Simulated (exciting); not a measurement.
The Ca K edge of atom 3 in CaTiO3 (perovskite at 1598 K), space group I4/mcm, with 4 O at 2.63 Å, 4 O at 2.75 Å and 4 O at 2.87 Å (distorted cuboctahedral, site symmetry -42m), was computed at 2 levels: exchange and screened direct term (singlet BSE) and independent particles. Common settings: exciting, all-electron LAPW+lo, LDA, 2×2×3 shifted k points, 60 conduction bands, |G+q| up to 3 bohr⁻¹, full RPA screening with nempty = 92, Lorentzian half width 0.45 eV.

Energy from the Kohn–Sham onset, core level to the lowest empty state found on the meshes used; all runs on one relative scale:

```csv
E (eV),run 1,run 2
0.0,0.03,0.01
0.5,0.04,0.01
1.0,0.06,0.02
1.5,0.07,0.03
2.0,0.06,0.03
2.5,0.07,0.03
3.0,0.11,0.03
3.5,0.19,0.04
4.0,0.28,0.07
4.5,0.27,0.10
5.0,0.27,0.10
5.5,0.39,0.08
6.0,0.65,0.10
6.5,0.67,0.15
7.0,0.81,0.17
7.5,1.29,0.17
8.0,1.39,0.22
8.5,0.98,0.35
9.0,0.70,0.53
9.5,0.51,0.76
10.0,0.54,0.79
10.5,0.52,0.71
11.0,0.41,0.83
11.5,0.29,1.01
12.0,0.25,0.97
12.5,0.17,0.86
13.0,0.14,0.61
13.5,0.12,0.32
14.0,0.12,0.24
14.5,0.12,0.21
15.0,0.12,0.20
15.5,0.12,0.20
16.0,0.12,0.18
16.5,0.11,0.17
17.0,0.12,0.15
17.5,0.11,0.17
18.0,0.10,0.14
18.5,0.10,0.12
19.0,0.12,0.11
19.5,0.15,0.13
20.0,0.21,0.15
20.5,0.25,0.20
21.0,0.28,0.25
21.5,0.27,0.31
22.0,0.25,0.35
22.5,0.27,0.32
23.0,0.26,0.35
```

Q: Which run is which, and why?

Run 1: exchange and screened direct term (singlet BSE); highest local maximum in the window at 7.8 eV. Run 2: independent particles; highest local maximum in the window at 11.7 eV. The attractive direct term pulls weight down: the curves pass 0.23 at 3.7 and 8.1 eV in the order of the runs. Fine structure above the first lines is partly noise of the 12-point mesh.

Wall times in the study that this comes from, which may hold more runs than are used here (exciting, LDA, LAPW, CaTiO3, 10 atoms), on shared hosts:

| run | k-mesh | empty bands | hardware | runs | wall time |
| --- | --- | --- | --- | --- | --- |
| SCF | 3×3×4 | – | 2 MPI ranks of Intel Xeon Platinum 8488C (Sapphire Rapids) | 2 | 4.5 min each |
| core-level BSE | 2×2×3 | 60 | 2 MPI ranks of Intel Xeon Platinum 8488C (Sapphire Rapids) | 1 | 21 min |
| independent-particle core spectrum, from stored matrix elements | 2×2×3 | 60 | 2 threads of Intel Xeon Platinum 8488C (Sapphire Rapids) | 1 | 3 s |

Each time is that of one step. Some steps read the files of earlier runs, which need not all be listed here.

[Banner, clock and machine lines of the logs are left out without a mark of their own.]

[Logs are printed without paths, hosts, clocks, repeated set-up lines and the standing remarks that a program may print on its own settings, such as how far it seeks lower states.]

[Hosts, paths, dates, database ids (printed as entryN), source tags and the programs' standing remarks are cut or masked in the printed files.]
